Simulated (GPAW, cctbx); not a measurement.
# How far are the atoms of BP from free atoms?

Aim: compute the bonding part of the density of BP, find which reflections carry it, and see how it biases an ordinary refinement.

**Measured cell.** a = 4.5383 Å at 100 K, by single-crystal XRD (Mo K-alpha) (“Thermal expansion coefficients of high thermal conducting BAs and BP materials”, 2019, arxiv:1906.04101).

The structure was built from the zinc-blende structure type, with a starting volume within about 10 % of a database entry's, and then relaxed; it need not be the stable form. All numbers below are calculated, apart from the measured values cited.

**1. Relax the structure**

The density hangs on the geometry, so cell and atoms are relaxed first, with the symmetry held. The cutoff is set higher than for the density because stress converges slowly with plane waves.

Settings: GPAW 26.7.0, PBE, 670 eV, 6×6×6 k-points, Fermi–Dirac width 0.05 eV, BFGS to 0.03 eV/Å.

```text
cell
1.0
     0.000000000    2.208923383    2.208923383
     2.208923383    0.000000000    2.208923383
     2.208923383    2.208923383    0.000000000
B P
1 1
Direct
0.000000000 0.000000000 0.000000000
0.750000000 0.750000000 0.750000000
```

```console
$ OMP_NUM_THREADS=1 mpirun -n 4 gpaw python run.py > gpaw.log
```

```text
BFGS:    0      -12.769552        1.160863
BFGS:    1      -12.819330        0.820462
BFGS:    2      -12.872460        0.057403
BFGS:    3      -12.872826        0.003228
cell  3.2183 3.2183 3.2183  60.00 60.00 60.00
volume 23.571 A^3, largest force 0.000 eV/A, largest stress 0.04 GPa
```

After 3 steps the volume has changed by +9.3 % and the energy by -0.103 eV; the largest stress left is 0.04 GPa. It took 5.7 s on 4 cores of Intel(R) Xeon(R) Platinum 8559C (Emerald Rapids) (shared host), peak memory 0.64 GiB.

Relaxed structure: F-43m (no. 216), a = 4.5514 Å, b = 4.5514 Å, c = 4.5514 Å, α = 90.00°, β = 90.00°, γ = 90.00°.

| atom | mult. | x | y | z |
| --- | --- | --- | --- | --- |
| P1 | 4 | 1/4 | 3/4 | 3/4 |
| B1 | 4 | 0 | 0 | 0 |

The relaxed a is +0.3 % from the measured value; the calculation has no thermal expansion or zero-point motion.

**2. Density and charge transfer**

X-rays see the whole electron density, so the PAW density is rebuilt with its core regions. Subtracting spherical free atoms from the same code cancels the cores and leaves the deformation density Δρ, the part due to bonding.

Settings: PBE, 550 eV, 7×7×7 k-points, Fermi–Dirac width 0.05 eV; primitive cell of 2 atoms.

```console
$ OMP_NUM_THREADS=1 mpirun -n 4 gpaw python run.py > gpaw.log
```

```text
|iter:   1|       0s |  -13.475825 | +0.12 |       |
|iter:   2|       0s |  -13.367863 | -1.96 | -0.71 |
|iter:   3|       0s |  -12.884217 | -1.28 | -0.75 |
...
|iter:   6|       0s |  -12.879132c| -5.31 | -2.61 |
|iter:   7|       0s |  -12.879133c| -6.90 | -3.72 |
|iter:   8|       1s |  -12.879133c| -8.26c| -4.29c|
```

```text
grid (36, 36, 36)  electrons 20.000  moved by bonding 0.569 e
deformation density beyond 0.5 A of the nuclei: max 0.263, min -0.155 e/A^3
atom        x       y       z   Voronoi charge  moment
P 1    0.2500  0.2500  0.2500      0.173       0.00
B 2    0.0000  0.0000  0.0000     -0.173       0.00
mean inner potential of superposed free atoms 17.039 V
total magnetic moment 0.000 muB
```

Deformation density in a plane through the shortest contact of the P atom at the origin, in 0.01 e/Å³ (clipped at ±99); x from -1.6 to 3.6 Å, y from 2.4 down to -2.4 Å:

```text
  8   3  -4   0   3   0  -2  -4  -4  -4  -3  -3  -4  -5  -5  -4
 24  17   .   .   2  -4  -4  -4  -4  -4  -4  -4  -4  -4  -4  -4
 21  13   .   .   5  -2  -3  -4  -4  -4  -4  -3  -4  -4  -4  -4
  4   3   6  19  20   9   0  -3  -4  -4  -3  -2  -2  -3  -4  -4
 -2   0   7  20  23   8  -2   0   0  -4  -4   1   2  -1  -3  -4
 -4  -4  -4  -1   3   .  -3  11  13   3   .   6   1  -2  -3  -4
 -5  -6 -11 -15   .   .   5  23  25  17   .   .  -3  -5  -4  -4
 -4  -5  -6  -7  -6   .  -6  11  13   6   .  15   6   0  -3  -4
 -4  -3  -3  -2  -6 -12 -10  -2   2   3  12  25  20   6  -2  -3
 -4  -4  -3  -3  -4  -6  -6  -4  -2   0   8  17  14  -1  -1   4
 -4  -4  -4  -4  -4  -4  -4  -4  -5  -6  -9  -6   .   .   7  20
 -4  -4  -4  -4  -4  -4  -4  -4  -5  -7 -12 -10   .   .  11  24
 -4  -4  -4  -3  -2  -3  -4  -4  -4  -4  -4  -5 -10 -15  -3   8
```

Atoms in or within 0.15 Å of the plane: P (2.6, -1.9), P (0.0, 0.0), B (2.0, 0.0), B (-0.7, 1.9) Å. Dots mark points within about 0.45 Å of a nucleus; large values next to them are atomic features.

B gains most (-0.17 e) and P loses most (+0.17 e), which isn't the order of electronegativity: valence and coordination count too, and Voronoi cells cut space at the midplane whatever the atoms' sizes. Such charges fall far short of formal ones, since overlapping free atoms already put density on their neighbours. Along the shortest contact from the P atom at the map's origin, P–B at 1.97 Å, Δρ is +0.26 e/Å³ at the midpoint: a bond charge, the mark of covalency. At the midpoints of other shortest contacts it is +0.01 (P–P, 3.22 Å) and -0.02 (B–B, 3.22 Å) e/Å³. Point values carry grid noise of about 0.01 e/Å³. The run needed 8 iterations, 3.8 s.

**3. From the density to structure factors**

The Fourier components of Δρ, added to those of the free atoms, give the static X-ray structure factors; the Mott–Bethe relation turns them into the Fourier components V of the potential that fast electrons feel.

```text
static structure factors of the conventional cell: F in electrons, V (Mott-Bethe) in volts
   h  k  l      d  |F| table  |F| free   |F| DFT   change   |V| free  |V| DFT  change %
   1  1  1  2.6278    43.690    43.785    44.555    0.771     6.624    6.310     -4.7
   0  2  0  2.2757    29.577    29.622    29.104   -0.518     2.613    2.743      5.0
   0  2  2  1.6092    41.593    41.621    41.482   -0.139     4.831    4.849      0.4
   1  3  1  1.3723    32.311    32.278    31.868   -0.411     2.866    2.908      1.5
   2  2  2  1.3139    24.031    23.980    24.046    0.066     1.344    1.344      0.0
   0  4  0  1.1379    35.237    35.155    34.955   -0.200     2.823    2.835      0.4
   1  3  3  1.0442    28.120    28.047    28.309    0.262     1.879    1.863     -0.8
   0  4  2  1.0177    20.838    20.790    20.823    0.033     0.967    0.966     -0.2
   2  4  2  0.9291    31.311    31.226    31.320    0.094     2.047    2.043     -0.2
```

The largest X-ray change is +0.77 e on 111, 1.8 % of |F|. For electrons V goes as (Z − F)/g², so a change of F counts against Z − F, which is small at low angle and wherever the atoms' terms cancel: |V| of 020 moves by +5.0 % (2.61 to 2.74 V) against -1.7 % in |F|. The last three rows still change by up to 0.26 e, so the effect has not died out in this range. The tabulated Hartree–Fock atoms differ from the free DFT atoms by up to 0.09 e, so the choice of reference atom matters too.

**4. Which functional?**

The same geometry is run with other functionals, to see whether the bonding signal is larger than the spread between approximations. Free atoms are LDA for LDA and PBE otherwise, meta-GGAs and hybrids keep PBE cores; hybrids take a coarser mesh, so PBE is repeated on it.

| run | ΔF 111 (e) | ΔF 020 (e) | ΔF 131 (e) | q(B) (e) | moved (e) | time |
| --- | --- | --- | --- | --- | --- | --- |
| PBE | +0.771 | -0.518 | -0.411 | -0.173 | 0.569 | 3.8 s |
| LDA | +0.759 | -0.539 | -0.406 | -0.175 | 0.566 | 3.7 s |
| RPBE | +0.768 | -0.521 | -0.419 | -0.174 | 0.571 | 3.8 s |
| HSE06 4×4×4 | +0.820 | -0.501 | -0.460 | -0.175 | 0.608 | 62 s |
| PBE 4×4×4 | +0.812 | -0.520 | -0.421 | -0.174 | 0.587 | 3.6 s |

At the base's settings ΔF(111) spans +0.759 to +0.771 e, a spread of 2 % of the PBE value; over the three listed reflections the spread is at most 4 %, so sign and size hold across the functionals. Like for like on the coarse mesh, ΔF(111) goes from +0.812 e (PBE) to +0.820 e (HSE06), at 17 times the time; the mesh alone moves PBE by +0.041 e. The hybrid runs use crystal symmetry and a single coarse mesh, with no separate check of either. Times are from shared hosts.

**5. Refining ordinary atoms against data with bonding**

Routine crystallography fits spherical atoms. To see the bias, intensities are simulated from tabulated atoms plus the DFT change ΔF, so that bonding alone can misfit (1470 reflections of the full sphere, merged to the counts below, to 0.4 Å, 1.5 % proportional noise plus counting noise, assumed isotropic U as listed, Δρ smeared by the mean U) and refined with cctbx over different ranges.

| range | data | R1 | GooF | U P1 (true 0.0054) | U B1 (true 0.007) | largest shift (Å) | Δρ max, min (e/Å³) |
| --- | --- | --- | --- | --- | --- | --- | --- |
| all data | 101 | 0.0049 | 1.74 | 0.0054 | 0.0073 | 0.0000 | 0.13, -0.14 |
| low resolution, d > 0.84 | 18 | 0.0086 | 3.49 | 0.0049 | 0.0066 | 0.0000 | 0.12, -0.13 |
| high order, d < 0.75 | 77 | 0.0029 | 0.96 | 0.0054 | 0.0073 | 0.0000 | 0.05, -0.04 |
| occupancies free, d > 0.7 | 25 | 0.0071 | 2.99 | 0.0052 | 0.0079 | 0.0000 | 0.12, -0.11 |

With all data GooF is 1.74, so the misfit of spherical atoms stands above the noise; the top residual peak lies 0.89 Å from B and 1.08 Å from P, between them. No U is off by more than 3 s.u. at low resolution. Symmetry fixes every coordinate, so the shifts are zero by construction. With P1 held at 1 and the scale free, the other occupancies refine to B1 1.027(0.021), within three s.u. of full.

**6. Answer**

Bonding moves 0.57 e in the primitive cell of BP and changes the structure factors of the conventional cell in the table above by at most 0.77 e (111, 1.8 %). The shortest bond, P–B, has Δρ = +0.26 e/Å³ at its midpoint, a covalent bond charge. At the base's settings ΔF(111) spans +0.759 to +0.771 e, a spread of 2 % of the PBE value; over the three listed reflections the spread is at most 4 %, so sign and size hold across the functionals. With all data GooF is 1.74, so the misfit of spherical atoms stands above the noise. Limits: static density, frozen cores, no spin–orbit coupling.

[Outputs are excerpts: Python notices, other lines and further rows are left out; steps that failed or that the build refused (PBEsol, TPSS) are not shown.]

[Logs are printed without paths, hosts, clocks, repeated set-up lines and the standing remarks that a program may print on its own settings, such as how far it seeks lower states.]
